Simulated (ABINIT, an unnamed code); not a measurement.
# A GW chain in ABINIT: P2Ru (Pnnm), part 3 of 3

Wanted: ground state, empty states, screening and self-energy for P2Ru (Pnnm).

ABINIT 10.8.3; LDA and many-body steps on it, plane waves. Known limits of the many-body steps: not at the basis limit; no spin polarisation; d states lean on the start; no spin-orbit coupling; coarse k mesh.

So far. Step 3 (Bands along the symmetry lines): The gap is 0.461 eV, as in the run before at this level. Step 4 (Empty states on the mesh, 2×2×4 mesh, 113 bands): On this mesh the gap is 0.461 eV.

**5. Screening, 2×2×4 mesh, 103 bands, screening to 119.7 eV**

The RPA dielectric matrix is built and inverted for each q.

This step: RPA screening on LDA, plane waves, norm-conserving pseudopotentials.

Input file run.abi:

```
acell 3*1.0 Angstrom
rprim 
  5.116900000000 0.000000000000 0.000000000000
  0.000000000000 5.891500000000 0.000000000000
  0.000000000000 0.000000000000 2.870900000000
ntypat 2
znucl 15 44
natom 6
typat 1 1 1 1 2 2
xred 
  0.161700000000 0.372700000000 0.000000000000
  0.838300000000 0.627300000000 0.000000000000
  0.661700000000 0.127300000000 0.500000000000
  0.338300000000 0.872700000000 0.500000000000
  0.000000000000 -0.000000000000 0.000000000000
  0.500000000000 0.500000000000 0.500000000000
pp_dirpath "pseudos"
pseudos "P.upf, Ru.upf"
ecut 40
ngkpt 2 2 4
nshiftk 1
shiftk 0 0 0
kptopt 1
chksymbreak 0
istwfk *1
occopt 1
irdwfk 1
optdriver 3
nband 103
ecuteps 4.4
inclvkb 2
awtr 1
symchi 1
indata_prefix "in"
outdata_prefix "out"
tmpdata_prefix "tmp"
```

Run with:

```
> OMP_NUM_THREADS=1 mpirun -n 8 abinit run.abi > log
```

Numbers of over 12 decimals in the logs are rounded to 6 here.

What it wrote:

```text
.Version 10.8.3 of ABINIT. v10.8.2 released Aug 2026.

 Symmetries : space group Pn n m (# 58); Bravais oP (primitive ortho.)
[... echo of the input left out ...]
== DATASET  1 ==================================================================
-   mpi_nproc: 8, omp_nthreads: 1 (-1 if OMP is not activated)

--- !DatasetInfo
iteration_state: {dtset: 1, }
dimensions: {natom: 6, nkpt: 12, mband: 103, nsppol: 1, nspinor: 1, nspden: 1, mpw: 7104, }
cutoff_energies: {ecut:  40.0, pawecutdg:  -1.0, }
electrons: {nelect:   5.20000000E+01, charge:   0.00000000E+00, occopt:   1.00000000E+00, tsmear:   1.00000000E-02, }

 SCREENING: Calculation of the susceptibility and dielectric matrices

 Based on a program developped by R.W. Godby, V. Olevano, G. Onida, and L. Reining.
 Incorporated in ABINIT by V. Olevano, G.-M. Rignanese, and M. Torrent.
.Using double precision arithmetic ; gwpc =  8

[... cell and pseudopotentials left out ...]
--------------------------------------------------------------------------------

 ==== K-mesh for the wavefunctions ====
 Number of points in the irreducible wedge :    12
[... list of points left out ...]
 Together with  8 symmetry operations and time-reversal symmetry
 yields    16 points in the full Brillouin Zone.

 ==== Q-mesh for the screening function ====
 Number of points in the irreducible wedge :    12
[... list of points left out ...]
 Together with  8 symmetry operations and time-reversal symmetry
 yields    16 points in the full Brillouin Zone.

 setmesh: FFT mesh size selected  =    48x   54x   30
          total number of points  =        77760

 vcoul_init : cutoff-mode = AUXILIARY_FUNCTION
 q-points for optical limit:   1
     1)      0.000010    0.000020    0.000030

- screening: taking advantage of time-reversal symmetry
- Maximum band index for partially occupied states nbvw = 26
- Remaining bands to be divided among processors   nbcw = 77
- Number of bands treated by each node ~9

 Number of electrons calculated from density =   52.0000; Expected =   52.0000
 average of density, n =  0.089034
 r_s =    1.3893
 omega_plasma =   28.7828 [eV]

 calculating chi0 at frequencies [eV] :
  1    0.000000E+00    0.000000E+00
  2    0.000000E+00    2.878283E+01

--------------------------------------------------------------------------------
  q-point number  1        q = ( 0.000000, 0.000000, 0.000000) [r.l.u.]
--------------------------------------------------------------------------------
[... chi0 elements left out ...]
 For q-point:  0.000010 0.000020 0.000030
  dielectric constant =  15.9565
  dielectric constant without local fields =  16.8786

  Average fulfillment of the sum rule on Im[epsilon] for q-point    1 :     57.57  [%]
[... wings left out ...]
  q-point number  2        q = ( 0.500000, 0.000000, 0.000000) [r.l.u.]
--------------------------------------------------------------------------------
[... chi0 elements left out ...]
  Average fulfillment of the sum rule on Im[epsilon] for q-point    2 :     66.31  [%]

 [... 10 further q-points ...]
```

This step gave:

```
ε∞ with local fields, on this mesh, along the program's q direction : 15.96
the same without local fields                                       : 16.88
plasma frequency                                                    : 28.78 eV
plane waves in the screening matrix                                 : 267
```

Local fields lower ε∞ by 5 %. On a Γ-centred mesh this coarse the value itself is usually too large, while a short band sum pulls it down.

**6. Self-energy, 2×2×4 mesh, 103 bands, screening to 119.7 eV**

The self-energy is evaluated for the states that the input lists, and the levels follow from it, in one-shot runs by the linearised quasiparticle equation.

This step: G0W0 on LDA, plane waves, norm-conserving pseudopotentials.

Edit run.abi of step 5 so:

```diff
@@ -27,8 +27,19 @@
 irdwfk 1
-optdriver 3
+optdriver 4
 nband 103
+gwcalctyp 0
+ecutsigx 40
+symsigma 1
+nkptgw 3
+kptgw 
+  0.0000000000 0.5000000000 0.5000000000
+  0.0000000000 0.0000000000 0.2500000000
+  0.0000000000 0.0000000000 0.0000000000
+bdgw 
+  25 28
+  25 28
+  25 28
 ecuteps 4.4
-inclvkb 2
-awtr 1
-symchi 1
+irdscr 1
+ppmodel 1
 indata_prefix "in"
```

What it wrote:

```text
.Version 10.8.3 of ABINIT. v10.8.2 released Aug 2026.

 Symmetries : space group Pn n m (# 58); Bravais oP (primitive ortho.)
[... echo of the input left out ...]
== DATASET  1 ==================================================================
-   mpi_nproc: 8, omp_nthreads: 1 (-1 if OMP is not activated)

--- !DatasetInfo
iteration_state: {dtset: 1, }
dimensions: {natom: 6, nkpt: 12, mband: 103, nsppol: 1, nspinor: 1, nspden: 1, mpw: 7104, }
cutoff_energies: {ecut:  40.0, pawecutdg:  -1.0, }
electrons: {nelect:   5.20000000E+01, charge:   0.00000000E+00, occopt:   1.00000000E+00, tsmear:   1.00000000E-02, }

 SIGMA: Calculation of the GW corrections

 Based on a program developped by R.W. Godby, V. Olevano, G. Onida, and L. Reining.
 Incorporated in ABINIT by V. Olevano, G.-M. Rignanese, and M. Torrent.
.Using double precision arithmetic ; gwpc =  8

[... cell and pseudopotentials left out ...]
--------------------------------------------------------------------------------

 ==== K-mesh for the wavefunctions ====
 Number of points in the irreducible wedge :    12
[... list of points left out ...]
 Together with  8 symmetry operations and time-reversal symmetry
 yields    16 points in the full Brillouin Zone.

 ==== Q-mesh for screening function ====
 Number of points in the irreducible wedge :    12
[... list of points left out ...]
 Together with  8 symmetry operations and time-reversal symmetry
 yields    16 points in the full Brillouin Zone.

 vcoul_init : cutoff-mode = AUXILIARY_FUNCTION
 q-points for optical limit:   1
     1)      0.000010    0.000020    0.000030
 setmesh: FFT mesh size selected  =    60x   64x   32
          total number of points  =       122880

 Number of electrons calculated from density =   52.0000; Expected =   52.0000
 average of density, n =  0.089034
 r_s =    1.3893
 omega_plasma =   28.7828 [eV]

 === KS Band Gaps ===
  >>>> For spin  1
   Minimum direct gap =   1.3356 [eV], located at k-point      :   0.0000  0.5000  0.5000
   Fundamental gap    =   0.4606 [eV], Top of valence bands at :   0.0000  0.5000  0.5000
                                       Bottom of conduction at :   0.0000  0.0000  0.2500
 SIGMA fundamental parameters:
 PLASMON POLE MODEL  1
 number of plane-waves for SigmaX                 7043
 number of plane-waves for SigmaC and W            267
 number of plane-waves for wavefunctions          7043
 number of bands                                   103
 number of independent spin polarizations            1
 number of spinorial components                      1
 number of k-points in IBZ                          12
 number of q-points in IBZ                          12
 number of symmetry operations                       8
 number of k-points in BZ                           16
 number of q-points in BZ                           16
 number of frequencies for dSigma/dE                 9
 frequency step for dSigma/dE [eV]                0.25
 number of omega for Sigma on real axis              0
 max omega for Sigma on real axis  [eV]           0.00
 zcut for avoiding poles [eV]                     0.10

 EPSILON^-1 parameters (SCR file):
 dimension of the eps^-1 matrix on file            267
 dimension of the eps^-1 matrix used               267
 number of plane-waves for wavefunctions          7043
 number of bands                                   103
 number of q-points in IBZ                          12
 number of frequencies                               2
 number of real frequencies                          1
 number of imag frequencies                          1

 matrix elements of self-energy operator (all in [eV])

 Perturbative Calculation

--- !SelfEnergy_ee
iteration_state: {dtset: 1, }
kpoint     : [   0.000,    0.500,    0.500, ]
spin       : 1
KS_gap     :    1.336
QP_gap     :    2.477
Delta_QP_KS:    1.142
data: !SigmaeeData |
     Band     E0 <VxcDFT>   SigX SigC(E0)      Z dSigC/dE  Sig(E)    E-E0       E
       25  10.503 -13.257 -15.037   1.836   0.798  -0.253 -13.212   0.044  10.547
       26  10.503 -13.257 -15.037   1.836   0.798  -0.253 -13.212   0.044  10.547
       27  11.838 -19.920 -15.490  -2.906   0.779  -0.285 -18.734   1.186  13.024
       28  11.838 -19.920 -15.490  -2.906   0.779  -0.285 -18.734   1.186  13.024

--- !SelfEnergy_ee
iteration_state: {dtset: 1, }
kpoint     : [   0.000,    0.000,    0.250, ]
spin       : 1
KS_gap     :    1.342
QP_gap     :    2.057
Delta_QP_KS:    0.715
data: !SigmaeeData |
     Band     E0 <VxcDFT>   SigX SigC(E0)      Z dSigC/dE  Sig(E)    E-E0       E
       25   9.444 -16.032 -18.031   2.591   0.788  -0.268 -15.565   0.467   9.911
       26   9.621 -14.832 -17.083   2.562   0.787  -0.271 -14.587   0.245   9.866
       27  10.963 -18.220 -14.983  -2.008   0.781  -0.280 -17.259   0.960  11.923
       28  11.306 -15.157 -11.323  -2.967   0.788  -0.269 -14.474   0.682  11.989

--- !SelfEnergy_ee
iteration_state: {dtset: 1, }
kpoint     : [   0.000,    0.000,    0.000, ]
spin       : 1
KS_gap     :    1.832
QP_gap     :    1.360
Delta_QP_KS:   -0.472
data: !SigmaeeData |
     Band     E0 <VxcDFT>   SigX SigC(E0)      Z dSigC/dE  Sig(E)    E-E0       E
       25   9.971 -20.317 -23.674   4.401   0.769  -0.300 -19.513   0.803  10.774
       26  10.237 -20.756 -24.103   4.429   0.769  -0.300 -19.924   0.833  11.070
       27  12.069 -12.398  -8.683  -3.260   0.793  -0.262 -12.037   0.361  12.429
       28  13.580 -12.538  -8.022  -4.014   0.786  -0.272 -12.143   0.395  13.974

== END DATASET(S) ==============================================================
================================================================================

 -outvars: echo values of variables after computation  --------
           etotal      0.0000000000E+00
            nband         103
             nkpt          12
          spgroup          58
 [... the other variables as echoed above ...]

 Calculation completed.
```

Numbers from this step:

| Quantity | Value |
| --- | --- |
| G0W0 gap on the points computed | 0.8530 eV |
| starting gap on the mesh | 0.4607 eV |
| k of the valence top | 0, 0, 0 |
| k of the conduction bottom | 0, 0, 0.25 |
| Z at the valence top | 0.769 |
| Z at the conduction bottom | 0.781 |
| least direct G0W0 gap on the computed points | 1.359 eV |

The gap on the mesh goes from 0.46 eV to 0.85 eV, a correction of +0.39 eV.

Limits: finite bands, cutoff and mesh; no spin polarisation; d states lean on the start; no spin-orbit coupling; coarse k mesh. v1 is the top filled band, c1 the lowest empty one. Levels before and after the correction, in eV, zero at the valence-band top of each column:

```tsv
	conduction bottom	valence top
Kohn-Sham	0.46	0.00
G0W0	0.85	0.00
```

```tsv
	level	energy (eV)
Kohn-Sham	(0 0 0.25) v2	-1.059
Kohn-Sham	(0 0 0.25) v1	-0.882
Kohn-Sham	(0 0 0.25) c1	0.461
Kohn-Sham	(0 0 0.25) c2	0.804
Kohn-Sham	Γ v2	-0.531
Kohn-Sham	Γ v1	-0.266
Kohn-Sham	Γ c1	1.566
Kohn-Sham	Γ c2	3.077
G0W0	(0 0 0.25) v2	-1.159
G0W0	(0 0 0.25) v1	-1.204
G0W0	(0 0 0.25) c1	0.853
G0W0	(0 0 0.25) c2	0.919
G0W0	Γ v2	-0.296
G0W0	Γ v1	0.000
G0W0	Γ c1	1.359
G0W0	Γ c2	2.904
```

**8. Results**

```yaml
lda_gap: 0.46 eV, indirect
g0w0_gap_on_the_mesh: 0.85 eV
gw_settings: 2×2×4 mesh, 103 bands, screening to 119.7 eV, Godby-Needs plasmon pole
known_limits: not at the basis limit; no spin polarisation; d states lean on the start; no spin-orbit coupling; coarse k mesh
```

In words: G0W0 moves the gap on the mesh from 0.46 eV to 0.85 eV (+0.39 eV), with Z of 0.77 and 0.78 at the edges. Local fields lower the RPA ε∞ on this mesh from 16.88 to 15.96; a Γ-centred mesh this coarse tends to raise both, most where the direct gap is narrow, while a short band sum lowers them. Only 3 of the mesh's irreducible points were corrected, so a valley elsewhere could overtake. Bands and cutoff are finite, so the gap is not at the basis limit. The miss can reach some tenths of an eV and take either sign; the mesh is an error of its own. In the G0W0 run levels were corrected at 3 k points alone, so a gap called «on the mesh» is the least over those, and an edge elsewhere would be missed. The 2×2×4 mesh is coarse for this cell, which bears on the long-range parts of exchange and screening. The runs have no spin polarisation. For a closed low-spin shell that is the natural state; where a d or f shell is open it is a constraint, and the gap is then not the crystal's own. With d states at the gap, one-shot GW leans hard on its start. The many-body steps are scalar-relativistic: spin-orbit coupling is not in them.

[Paths, hosts, dates, memory and timing lines, banners, echoed tables and standing remarks are left out of the program output.]

[Logs are printed without paths, hosts, clocks, repeated set-up lines and the standing remarks that a program may print on its own settings, such as how far it seeks lower states.]

[Runs of the session that timed out or met a known fault of the program may be left out.]

[Hosts, paths, dates, database ids (printed as entryN), source tags and the programs' standing remarks are cut or masked in the printed files.]

[G0W0 gaps are taken among the corrected bands and points alone; a level outside them can change the order at an edge.]

[Where the unnamed code stands beside ABINIT at settings called matched, ABINIT's density can come from a denser mesh and the files from another edition; pairs whose starting gaps differed by over 0.03 eV were left out, so agreement reads better than it is.]
